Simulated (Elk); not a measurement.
# Collinear magnetic orders of GdCl3 with Elk, part 2 of 2

Wanted: the moments of GdCl3 and the energy of each order that was tried.

Elk 11.2.3 (patched build); PBE with U = 6.00 eV on Gd f; all-electron APW+lo, Dirac cores, scalar-relativistic bands.

So far. Step 2 (Run 1 (ferro ++)): After 23 cycles the largest moment stands at 7.03 μB.

### Step 3. Start 2: antiferro +-

Reversing part of the moments tests the sign of the couplings between them.

File elk.in:

```
tasks
  0

xctype
  20

rgkmax
  7.0

nempty
  8

swidth
  0.001837

reducebf
  0.6

epsengy
  1e-05

maxscl
  100

lmaxi
  3

lmaxo
  10

lmaxapw
  10

spinpol
  .true.

sppath
  './'

avec
  13.91405345562 0.00000000000 0.00000000000
  -6.95702672781 12.04992376225 0.00000000000
  0.00000000000 0.00000000000 7.75732574159

atoms
  2
  'Gd.in'
  2
  0.3333333333 0.6666666667 0.2500000000   0.000000 0.000000 -0.500000
  0.6666666667 0.3333333333 0.7500000000   0.000000 0.000000 0.500000
  'Cl.in'
  6
  0.3900000000 0.3027000000 0.2500000000   0.000000 0.000000 0.000000
  0.0873000000 0.3900000000 0.7500000000   0.000000 0.000000 0.000000
  0.6973000000 0.0873000000 0.2500000000   0.000000 0.000000 0.000000
  0.6100000000 0.6973000000 0.7500000000   0.000000 0.000000 0.000000
  0.9127000000 0.6100000000 0.2500000000   0.000000 0.000000 0.000000
  0.3027000000 0.9127000000 0.7500000000   0.000000 0.000000 0.000000

ngridk
  6 6 6

dft+u
  1 1
  1 3 0.220496 0.000000
```

Started as:

```sh
$ OMP_NUM_THREADS=16 elk
```

Numbers of over 12 decimals in the logs are rounded to 6 here.

Log:

```text
Warning(init1): few empty states an atom for a second variation :    8.000000000
 they are its basis, with spin, DFT+U, afieldc (12 by default), in Hartree-Fock and RDMFT; 30 and more for pressures

--- INFO.OUT ---
┌─────────────────────────┐
│ Elk code version 11.2.3 │
└─────────────────────────┘

All units are atomic (Hartree, Bohr, etc.)

┌─────────────────────────────────────────────────┐
│ Ground-state run starting from atomic densities │
└─────────────────────────────────────────────────┘

Lattice vectors :
   13.91405346       0.000000000       0.000000000
  -6.957026728       12.04992376       0.000000000
   0.000000000       0.000000000       7.757325742

Species : 1 (Gd)
 parameters loaded from : Gd.in
 name : gadolinium
 nuclear charge    :   -64.00000000
 electronic charge :    64.00000000
 atomic mass :    286649.2145
 muffin-tin radius :    2.800000000
 number of radial points in muffin-tin :   1393
 inner part over the whole radius :   0.9992705866E-02
 number on inner part of muffin-tin    :    998
 approximate nuclear radius :   0.9600684756E-04
 number of mesh points to nuclear radius :    511
 atomic positions (lattice), magnetic fields (Cartesian) :
  1 :   0.33333333  0.16666667  0.25000000    0.00000000  0.00000000 -0.50000000
  2 :  -0.33333333 -0.16666667 -0.25000000    0.00000000  0.00000000  0.50000000

Species : 2 (Cl)
 parameters loaded from : Cl.in
 name : chlorine
 nuclear charge    :   -17.00000000
 electronic charge :    17.00000000
 atomic mass :    64626.86550
 muffin-tin radius :    2.200000000
 number of radial points in muffin-tin :    793
 inner part over the whole radius :   0.9992010025E-02
 number on inner part of muffin-tin    :    555
 approximate nuclear radius :   0.6305718926E-04
 number of mesh points to nuclear radius :    253
 atomic positions (lattice), magnetic fields (Cartesian) :
  1 :   0.39000000 -0.19730000  0.25000000    0.00000000  0.00000000  0.00000000
  2 :   0.08730000 -0.11000000 -0.25000000    0.00000000  0.00000000  0.00000000
  3 :  -0.30270000 -0.41270000  0.25000000    0.00000000  0.00000000  0.00000000
  4 :  -0.39000000  0.19730000 -0.25000000    0.00000000  0.00000000  0.00000000
  5 :  -0.08730000  0.11000000  0.25000000    0.00000000  0.00000000  0.00000000
  6 :   0.30270000  0.41270000 -0.25000000    0.00000000  0.00000000  0.00000000

Total number of atoms per unit cell :    8
Total muffin-tin volume :    451.5180738
 ratio of muffin-tin to unit cell volume :   0.3471563744

Spin treatment :
 spin-polarised
 global magnetic field (Cartesian) :    0.000000000       0.000000000       0.000000000
 collinear magnetisation in z-direction

Number of Bravais lattice symmetries :   24
Number of crystal symmetries         :   12
Crystal has inversion symmetry
Real symmetric eigensolver will be used

k-point grid :      6     6     6
k-point offset :    0.000000000       0.000000000       0.000000000
k-point set is reduced with full crystal symmetry group
Total number of k-points :       32

Muffin-tin radius times maximum |G+k| :    7.000000000
 using average radius
Maximum |G+k| for APW functions       :    2.978723404
Maximum (1/2)|G+k|²                   :    4.436396560
Maximum |G| for potential and density :    12.00000000
Constant for pseudocharge density :    8
 order of it for each species :   15  15
 order of it for pair densities of each species (exact exchange by exxq0 0: 19) :   14   8
Radial integration step length :    1

G-vector grid sizes :     54    54    30
Number of G-vectors :    37973

Maximum angular momentum used for
 APW functions            :   10
 outer part of muffin-tin :   10
 inner part of muffin-tin :    3

Number of empty states         :     64
Total number of valence states :    208
Total number of core states    :    152

Third-order local-orbitals added for an l without core states : T
Total number of local-orbitals :     98

Exchange-correlation functional :     20     0     0
 Perdew-Burke-Ernzerhof, Phys. Rev. Lett. 77, 3865 (1996)
 gradient requirement :    1
 generalised gradient approximation (GGA)

DFT+U calculation
 fully localised limit (FLL)
 see Phys. Rev. B 52, R5467 (1995)
 species : 1 (Gd), l = 3, U =   0.22049600, J =   0.00000000

Smearing type :    3
 Fermi-Dirac
Smearing width :   0.1837000000E-02
Effective electronic temperature (K) :    580.0787206

Mixing type :    3
 Broyden mixing, J. Phys. A: Math. Gen. 17, L317 (1984)

Kohn-Sham potential initialised from atomic data

┌──────────────────────────────┐
│ Self-consistent loop started │
└──────────────────────────────┘

┌─────────────────┐
│ Loop number : 1 │
└─────────────────┘

Energies :
 Fermi                       :    -0.20448289189716E-01
 sum of occupied eigenvalues :     -15498.058705618
 electron kinetic            :      27384.221340575
 core electron kinetic       :      26848.529202404
 Coulomb                     :     -52046.679830293
 Coulomb potential           :     -41990.469739703
 nuclear-nuclear             :     -1956.4565175052
 electron-nuclear            :     -58226.132308473
 Hartree                     :      8135.9089956857
 Madelung                    :     -31051.444960441
 xc potential                :     -890.66037704145
 xc effective B-field        :     -1.341849
 external B-field            :      0.000000
 exchange                    :     -658.78063780462
 correlation                 :     -11.318710608141
 DFT+U                       :      1.535310
 electron entropic           :    -0.44298830076039E-11
 total energy                :     -25331.022528183
 (external B-field energy excluded from total)

Density of states at Fermi energy :   0.5396346250E-07
 (states/Hartree/unit cell)

Estimated indirect band gap :   0.9386740206E-01
 from k-point 4 to k-point 25
Estimated direct band gap   :   0.9768406463E-01
 at k-point 4

Charges :
 core                        :    152.0000000
 valence                     :    78.00000000
 interstitial                :    12.02822328
 muffin-tins (core leakage)
  species : 1 (Gd)
   atom 1                    :    61.68939892     (  0.9778495013E-05)
   atom 2                    :    61.68939892     (  0.9778495013E-05)
  species : 2 (Cl)
   atom 1                    :    15.76549648     (  0.1492226571E-04)
   atom 2                    :    15.76549648     (  0.1492226571E-04)
   atom 3                    :    15.76549648     (  0.1492226571E-04)
   atom 4                    :    15.76549648     (  0.1492226571E-04)
   atom 5                    :    15.76549648     (  0.1492226571E-04)
   atom 6                    :    15.76549648     (  0.1492226571E-04)
 total in muffin-tins        :    217.9717767
 total calculated charge     :    229.9998797
 total charge                :    230.0000000
 error                       :   0.1202652458E-03

Moments :
 interstitial                :  -0.3280696540E-12
 muffin-tins
  species : 1 (Gd)
   atom 1                    :    6.960534135
   atom 2                    :   -6.960534135
  species : 2 (Cl)
   atom 1                    :   0.2101630074E-02
   atom 2                    :  -0.2101630074E-02
   atom 3                    :   0.2101630074E-02
   atom 4                    :  -0.2101630074E-02
   atom 5                    :   0.2101630074E-02
   atom 6                    :  -0.2101630074E-02
 total in muffin-tins        :    0.000000000
 total moment                :  -0.3280696540E-12

[... earlier loops left out ...]

┌──────────────────┐
│ Loop number : 23 │
└──────────────────┘

Energies :
 Fermi                       :     0.116453
 sum of occupied eigenvalues :     -15474.487292706
 electron kinetic            :      27384.651179674
 core electron kinetic       :      26847.815092048
 Coulomb                     :     -52046.865413872
 Coulomb potential           :     -41985.619961639
 nuclear-nuclear             :     -1956.4565175052
 electron-nuclear            :     -58230.943399798
 Hartree                     :      8140.5345034315
 Madelung                    :     -31054.055433052
 xc potential                :     -872.14980686289
 xc effective B-field        :     -1.368704
 external B-field            :      0.000000
 exchange                    :     -658.74956802809
 correlation                 :     -11.320091137780
 DFT+U                       :      1.542075
 electron entropic           :    -0.43911162909957E-11
 total energy                :     -25330.741818640
 (external B-field energy excluded from total)

Density of states at Fermi energy :   0.5368099819E-07
 (states/Hartree/unit cell)

Estimated indirect band gap :   0.1524064663
 from k-point 4 to k-point 1
Estimated direct band gap   :   0.1535563795
 at k-point 1

Charges :
 core                        :    152.0000000
 valence                     :    78.00000000
 interstitial                :    12.11855899
 muffin-tins (core leakage)
  species : 1 (Gd)
   atom 1                    :    61.82515729     (  0.9520978843E-05)
   atom 2                    :    61.82515729     (  0.9520978843E-05)
  species : 2 (Cl)
   atom 1                    :    15.70518774     (  0.1517698719E-04)
   atom 2                    :    15.70518774     (  0.1517698719E-04)
   atom 3                    :    15.70518774     (  0.1517698719E-04)
   atom 4                    :    15.70518774     (  0.1517698719E-04)
   atom 5                    :    15.70518774     (  0.1517698719E-04)
   atom 6                    :    15.70518774     (  0.1517698719E-04)
 total in muffin-tins        :    217.8814410
 total calculated charge     :    229.9998785
 total charge                :    230.0000000
 error                       :   0.1215230652E-03

Moments :
 interstitial                :  -0.1990943542E-12
 muffin-tins
  species : 1 (Gd)
   atom 1                    :    7.034588298
   atom 2                    :   -7.034588298
  species : 2 (Cl)
   atom 1                    :   0.9091473792E-02
   atom 2                    :  -0.9091473792E-02
   atom 3                    :   0.9091473792E-02
   atom 4                    :  -0.9091473792E-02
   atom 5                    :   0.9091473792E-02
   atom 6                    :  -0.9091473792E-02
 total in muffin-tins        :    0.000000000
 total moment                :  -0.1990943542E-12

┌──────────────────────────────┐
│ Self-consistent loop stopped │
└──────────────────────────────┘

Wrote STATE.OUT
```

Run time: 7.6 min. Hardware: 16 threads of Arm Neoverse V2, shared host; peak memory 3.5 GiB; 1.7 h of CPU time.

Spin moment in the muffin-tin sphere by atom:

```tsv
atom	spin moment in the muffin-tin sphere (μB)
Gd1	7.03
Gd2	-7.03
Cl3	0.01
Cl4	-0.01
Cl5	0.01
Cl6	-0.01
Cl7	0.01
Cl8	-0.01
```

This step gave:

| Quantity | Value |
| --- | --- |
| density of states at the Fermi level | 1.97e-9 states/eV/cell |
| moment between the spheres | 0 μB |
| magnetization | 0 μB |
| final state | antiferromagnetic |

It lies 0.287 meV a seeded atom over the first start, and its largest moment is 7.03 μB against 7.03 μB.

### Step 4. Order 3, typed as no spin polarisation

This run holds no moments, which gives a state to set the others against.

Changes to elk.in since step 3:

```diff
@@ -14,5 +14,2 @@
   0.001837
-
-reducebf
-  0.6
 
@@ -33,5 +30,2 @@
 
-spinpol
-  .true.
-
 sppath
@@ -48,4 +42,4 @@
   2
-  0.3333333333 0.6666666667 0.2500000000   0.000000 0.000000 -0.500000
-  0.6666666667 0.3333333333 0.7500000000   0.000000 0.000000 0.500000
+  0.3333333333 0.6666666667 0.2500000000   0.000000 0.000000 0.000000
+  0.6666666667 0.3333333333 0.7500000000   0.000000 0.000000 0.000000
   'Cl.in'
```

Started as:

```sh
$ OMP_NUM_THREADS=16 elk
```

Log:

```text
Warning(init1): few empty states an atom for a second variation :    8.000000000
 they are its basis, with spin, DFT+U, afieldc (12 by default), in Hartree-Fock and RDMFT; 30 and more for pressures
Warning(gndstate): failed to reach self-consistency after 100 loops

--- INFO.OUT ---
┌─────────────────────────┐
│ Elk code version 11.2.3 │
└─────────────────────────┘

All units are atomic (Hartree, Bohr, etc.)

┌─────────────────────────────────────────────────┐
│ Ground-state run starting from atomic densities │
[...]
atom 2                    :    15.69488523     (  0.1515790899E-04)
   atom 3                    :    15.69488523     (  0.1515790899E-04)
   atom 4                    :    15.69488523     (  0.1515790899E-04)
   atom 5                    :    15.69488523     (  0.1515790899E-04)
   atom 6                    :    15.69488523     (  0.1515790899E-04)
 total in muffin-tins        :    217.9557009
 total calculated charge     :    229.9998768
 total charge                :    230.0000000
[...]
┌──────────────────────────────┐
│ Self-consistent loop stopped │
└──────────────────────────────┘

Wrote STATE.OUT

[key lines of the parts left out:]
total energy                :     -25329.937079675
```

Elapsed: 11 min, on 16 threads; peak memory 2.9 GiB.

The run stopped without converging, so none of its numbers is a property of the system.

A smaller mixing step or another start is the usual next try.

After 100 loops the RMS change of the potential stands at 3e-04 Ha, and it does not fall steadily.

### Step 5. Ranking

These are free energies at a smearing of 0.05 eV, so its entropy term is in the differences. They are divided by the number of seeded atoms, so that cells of unlike size compare.

Orders:

```tsv
start	final state	typed order kept	energy over the lowest (meV a seeded atom)	largest sphere moment (μB)	net moment (μB a primitive cell)	DOS at the Fermi level (states/eV a primitive cell)	mesh matched	CPU time (s)
ferro ++	ferromagnetic	yes	0	7.034	14	0	yes	6296
antiferro +-	antiferromagnetic	yes	0.2867	7.035	0	0	yes	6261
```

### Step 6. Results

```json
{"lowest state found": "ferromagnetic (typed ferro ++)", "largest site moment": "7.03 μB", "next state": "antiferromagnetic, 0.287 meV a seeded atom higher"}
```

What this shows: The lowest state found is ferromagnetic, reached from the start ferro ++, with moments up to 7.03 μB. The two lowest states lie so close that the mesh, the functional or spin–orbit coupling could swap them. 1 start gave no converged result and is missing from the ranking; the run without spin is the one. Only 3 starts are shown; other collinear patterns, canted and longer-period orders are not. The f shell is half filled, so the spin-only picture is fair.

[Logs and program files are shortened in this print: banners, set-up blocks, solver, clock and traceback lines can be left out without a mark of their own.]

[Logs are printed without paths, hosts, clocks, repeated set-up lines and the standing remarks that a program may print on its own settings, such as how far it seeks lower states.]

[Hosts, paths, dates, database ids (printed as entryN), source tags and the programs' standing remarks are cut or masked in the printed files.]

[Where a cell is said to come from a database of computed structures, the database is the Materials Project.]
